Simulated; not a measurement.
# The false plateau in GW convergence: Ga2Se3 (Cc), part 2 of 2

Can the band sum of G0W0 be converged at a fixed screening cutoff? A test on Ga2Se3 (Cc).

G0W0 on LDA, plane waves, PAW; PAW set soft_1. Known limits of the many-body steps: not at the basis limit; no spin-orbit coupling; coarse k mesh.

So far. Step 6 (197 empty bands, screening to 150 eV): The G0W0 gap on the mesh is 1.912 eV.

## 7. 1024 empty bands, screening to 150 eV

Contents of input.yaml:

```yaml
crystal:
  lattice:
    - [3.33, -5.825, 0.0]
    - [3.33, 5.825, 0.0]
    - [-2.0713146338, 0.0, 6.3297121331]
  atoms:
    - { symbol: Ga, position: [0.2131, 0.7267, 0.9967] }
    - { symbol: Ga, position: [0.7267, 0.2131, 0.4967] }
    - { symbol: Ga, position: [0.5798, 0.4202, 0.0] }
    - { symbol: Ga, position: [0.4202, 0.5798, 0.5] }
    - { symbol: Se, position: [0.6161, 0.1017, 0.1073] }
    - { symbol: Se, position: [0.1017, 0.6161, 0.6073] }
    - { symbol: Se, position: [0.2504, 0.414, 0.1116] }
    - { symbol: Se, position: [0.414, 0.2504, 0.6116] }
    - { symbol: Se, position: [0.9481, 0.7895, 0.1368] }
    - { symbol: Se, position: [0.7895, 0.9481, 0.6368] }
kpoints:
  mp_grid: { grid: [2, 2, 2] }
hamiltonian:
  xc: lda
  pseudopotentials: { kind: paw, paw: { folder: soft_1 }, xc_functional: pbe }
scf:
  occupations: { method: fixed }
gw:
  n_empty_bands: 1024
  ecut_chi: 150
  qp_bands: [v3, c3]
  qp_kpoints: band_edges
  screening: { model: contour_deformation }
```

On the command line:

```
> dft run input.yaml --threads 4 --pin off --max-ram 138240MiB --backend cuda --events-out ev --progress --plain --runs-dir out --devices 1 --max-vram 26GiB
```

Numbers of over 12 decimals in the logs are rounded to 6 here.

Output:

```text
GPUs: using 1 of 1 available (devices: 1).
[...]
GPU FFT provider: cuFFT
GPU libraries: cuBLAS 13.8.2, cuFFT 12.4.0, cuSOLVER 12.3.4
Crystal: 10 atoms, lattice volume = 245.558 Å³
Basis set: ecut = 420 eV, 4803 PW (Γ)
Bands: 89, of which v1, the nominal top of the filled ones, is band 74 counted from 1 (73 counted from 0)
Symmetry: 2 space group operations
[...]
k-points: 6 of 8
[...]
1    73      6.1077   -17.8183     1.9919   -15.3366  0.7195     5.6049     5.6180  root
[...]
5    74      5.6638   -17.0760     2.1743   -14.4064  0.7067     5.1536     5.1684  root
     5    75      9.0590    -9.4033    -4.2367   -14.0673  0.7471     9.4947     9.4862  root
     5    76      9.0590    -9.4033    -4.2367   -14.0673  0.7471     9.4947     9.4862  root
     5    77      9.2421   -10.3396    -4.2807   -15.0617  0.7401     9.6926     9.6836  root
[key lines of the parts left out:]
SCF converged after 10 iterations
Free energy (F): -47132.699844 eV
Fermi energy:    6.523452 eV
```

The job ended after 37 s (1 × NVIDIA H100 80GB HBM3 (shared by 3 runs) with 4 threads of AMD EPYC 7R13 (Zen 3), shared host; peak memory 2.9 GiB; 68 s of CPU time).

The G0W0 gap on the mesh is 1.940 eV.

## 8. 1819 empty bands, screening to 220 eV

input.yaml: that of step 7 with these lines changed.

```diff
@@ -24,4 +24,4 @@
 gw:
-  n_empty_bands: 1024
-  ecut_chi: 150
+  n_empty_bands: 1819
+  ecut_chi: 220
   qp_bands: [v3, c3]
```

Output:

```text
GPUs: using 1 of 1 available (devices: 1).
[...]
GPU FFT provider: cuFFT
GPU libraries: cuBLAS 13.8.2, cuFFT 12.4.0, cuSOLVER 12.3.4
Crystal: 10 atoms, lattice volume = 245.558 Å³
Basis set: ecut = 420 eV, 4803 PW (Γ)
Bands: 89, of which v1, the nominal top of the filled ones, is band 74 counted from 1 (73 counted from 0)
Symmetry: 2 space group operations
[...]
k-points: 6 of 8
[...]
1    73      6.1077   -17.8183     1.9073   -15.3366  0.7194     5.5137     5.5333  root
[...]
5    74      5.6638   -17.0760     2.0981   -14.4064  0.7067     5.0707     5.0922  root
     5    75      9.0590    -9.4033    -4.3259   -14.0673  0.7470     9.4020     9.3970  root
     5    76      9.0590    -9.4033    -4.3259   -14.0673  0.7470     9.4020     9.3970  root
     5    77      9.2421   -10.3396    -4.3795   -15.0617  0.7401     9.5898     9.5847  root
[key lines of the parts left out:]
SCF converged after 10 iterations
Free energy (F): -47132.699844 eV
Fermi energy:    6.523452 eV
```

The job ended after 54 s (1 × NVIDIA H100 80GB HBM3 (shared by 3 runs) with 4 threads; peak memory 5.6 GiB; 1.8 min of CPU time).

The G0W0 gap on the mesh is 1.916 eV.

## 9. 557 empty bands, screening to 300 eV

input.yaml: that of step 8 with these lines changed.

```diff
@@ -24,4 +24,4 @@
 gw:
-  n_empty_bands: 1819
-  ecut_chi: 220
+  n_empty_bands: 557
+  ecut_chi: 300
   qp_bands: [v3, c3]
```

Output:

```text
GPUs: using 1 of 1 available (devices: 1).
[...]
GPU FFT provider: cuFFT
GPU libraries: cuBLAS 13.8.2, cuFFT 12.4.0, cuSOLVER 12.3.4
Crystal: 10 atoms, lattice volume = 245.558 Å³
Basis set: ecut = 420 eV, 4803 PW (Γ)
Bands: 89, of which v1, the nominal top of the filled ones, is band 74 counted from 1 (73 counted from 0)
Symmetry: 2 space group operations
[...]
k-points: 6 of 8
[...]
1    73      6.1077   -17.8183     2.0957   -15.3366  0.7192     5.7142     5.7217  root
[...]
5    74      5.6638   -17.0760     2.2675   -14.4064  0.7065     5.2527     5.2617  root
     5    75      9.0590    -9.4033    -4.1263   -14.0673  0.7468     9.6115     9.5967  root
     5    76      9.0590    -9.4033    -4.1263   -14.0673  0.7468     9.6115     9.5967  root
     5    77      9.2421   -10.3396    -4.1615   -15.0617  0.7398     9.8191     9.8028  root
[key lines of the parts left out:]
SCF converged after 10 iterations
Free energy (F): -47132.699844 eV
Fermi energy:    6.523452 eV
```

Run time: 29 s. Hardware: 1 × NVIDIA H100 80GB HBM3 (shared by 3 runs) with 4 threads; peak memory 8.4 GiB; 47 s of CPU time.

The G0W0 gap on the mesh is 1.947 eV.

## 10. The grid

Start LDA, 2×2×2 mesh. Times are wall times on 1 × NVIDIA H100 80GB HBM3 (shared by 3 runs) with 4 threads of AMD EPYC 7R13 (Zen 3), shared host, good to a factor of about two.

```tsv
cutoff (eV)	plane waves at q = 0	bands summed	gap (eV)	Σc valence (eV)	Σc conduction (eV)	time
50	189	271	1.862	2.39	-3.59	10 s
50	189	1098	1.863	2.20	-3.78	26 s
100	577	631	1.939	2.03	-3.87	14 s
100	577	2971	1.898	1.93	-4.01	2.4 min
150	1033	271	1.912	2.33	-3.60	14 s
150	1033	1098	1.940	1.89	-4.02	37 s
220	1805	1893	1.916	1.80	-4.13	54 s
300	2925	631	1.947	1.99	-3.90	29 s
```

## 11. Outcome

```yaml
271_bands_50_ev: 1.862 eV
1098_bands_50_ev: 1.863 eV
631_bands_100_ev: 1.939 eV
2971_bands_100_ev: 1.898 eV
271_bands_150_ev: 1.912 eV
1098_bands_150_ev: 1.940 eV
1893_bands_220_ev: 1.916 eV
631_bands_300_ev: 1.947 eV
mesh_and_start: 2×2×2, LDA
```

In words: At 50 eV, going from 271 to 1098 bands moves the gap by +0.001 eV. At 100 eV, going from 631 to 2971 bands moves the gap by −0.04 eV. At 150 eV, going from 271 to 1098 bands moves the gap by +0.03 eV. At 271 bands, raising the cutoff from 50 to 150 eV moves it by +0.05 eV. At 1098 bands, raising the cutoff from 50 to 150 eV moves it by +0.08 eV. At 631 bands, raising the cutoff from 100 to 300 eV moves it by +0.01 eV. Gaps are over the mesh's points; an edge off the mesh would be missed. A low cutoff hides what high bands add, so a band series at one cutoff can look settled before the gap is. The 2×2×2 mesh is coarse for this cell (its supercell is 13 Å along the shortest edge). The RPA ε∞ on it, from the LDA start, is 13.16, 15.15 and 20.49; such meshes misread the long-range screening, most where the gap is narrow. The many-body steps are scalar-relativistic: spin-orbit coupling is not in them.

[Paths, hosts, dates, memory and timing lines, banners, echoed tables and standing remarks are left out of the program output.]

[Logs are printed without paths, hosts, clocks, repeated set-up lines and the standing remarks that a program may print on its own settings, such as how far it seeks lower states.]

[Runs of the session that timed out or met a known fault of the program may be left out.]

[Cells called generated may have been cut or substituted from an entry of the Crystallography Open Database or the Materials Project.]

[Hosts, paths, dates, database ids (printed as entryN), source tags and the programs' standing remarks are cut or masked in the printed files.]
